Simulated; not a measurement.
G0W0 rungs for WO3 (P4/nmm).

The database entry behind the starting cell lists a temperature of 1200 K, so it need not match the best structure at ambient conditions.

It takes space group P4/nmm (No. 129, tetragonal). The conventional cell has a = 5.303 Å, b = 5.303 Å, c = 3.935 Å, α = 90.00°, β = 90.00°, γ = 90.00°. W has 6 O at 1.73 to 2.21 Å nearest. O has 2 W at 1.89 Å nearest. O has 2 W at 1.73 to 2.21 Å nearest. Farther neighbours and most contacts between anions are not listed.

```yaml
crystal:
  lattice:
    - [5.30310, 0.00000, 0.00000]
    - [0.00000, 5.30310, 0.00000]
    - [0.00000, 0.00000, 3.93480]
  atoms:
    - { symbol: W, position: [0.50000, 0.00000, 0.93360] }
    - { symbol: W, position: [0.00000, 0.50000, 0.06640] }
    - { symbol: O, position: [0.25000, 0.75000, 0.00000] }
    - { symbol: O, position: [0.75000, 0.75000, 0.00000] }
    - { symbol: O, position: [0.75000, 0.25000, 0.00000] }
    - { symbol: O, position: [0.25000, 0.25000, 0.00000] }
    - { symbol: O, position: [0.50000, 0.00000, 0.49400] }
    - { symbol: O, position: [0.00000, 0.50000, 0.50600] }
```

The cell and positions come from the Crystallography Open Database and are kept as given unless a step says otherwise. Spin-orbit coupling is left out unless a run names it. PAW set soft_2, made with PBE.

Runs so far (start LDA, default PAW files, 4×4×4 mesh). Times are wall times on 1 × NVIDIA H100 80GB HBM3 (shared by 3 runs) with 3 threads of AMD EPYC 7R13 (Zen 3), shared host, good to a factor of about two.

```csv
bands summed,cutoff (eV),gap on the mesh (eV),time
195,75,1.479,11 s
493,150,1.499,22 s
```

What should the next rung give, with 1025 bands and screening to 250 eV, and where is the limit?

The error falls about as one over the bands when the cutoff rises with them. A line through the two highest rungs given predicts 1.506 eV; the run gave 1.571 eV, a miss of 0.065 eV, so the law fails here: the steps don't follow it yet. The two highest rungs put the limit near 1.637 eV, the pair below near 1.512 eV; neither can be trusted until a further rung is run.

Gaps are over the mesh's points; an edge off the mesh would be missed. Limits: not at the basis limit; no spin-orbit coupling; coarse k mesh.

[Paths, hosts, dates, memory and timing lines, banners, echoed tables and standing remarks are left out of the program output.]

[Logs are printed without paths, hosts, clocks, repeated set-up lines and the standing remarks that a program may print on its own settings, such as how far it seeks lower states.]

[Runs of the session that timed out or met a known fault of the program may be left out.]

[Cells called generated may have been cut or substituted from an entry of the Crystallography Open Database or the Materials Project.]

[Hosts, paths, dates, database ids (printed as entryN), source tags and the programs' standing remarks are cut or masked in the printed files.]
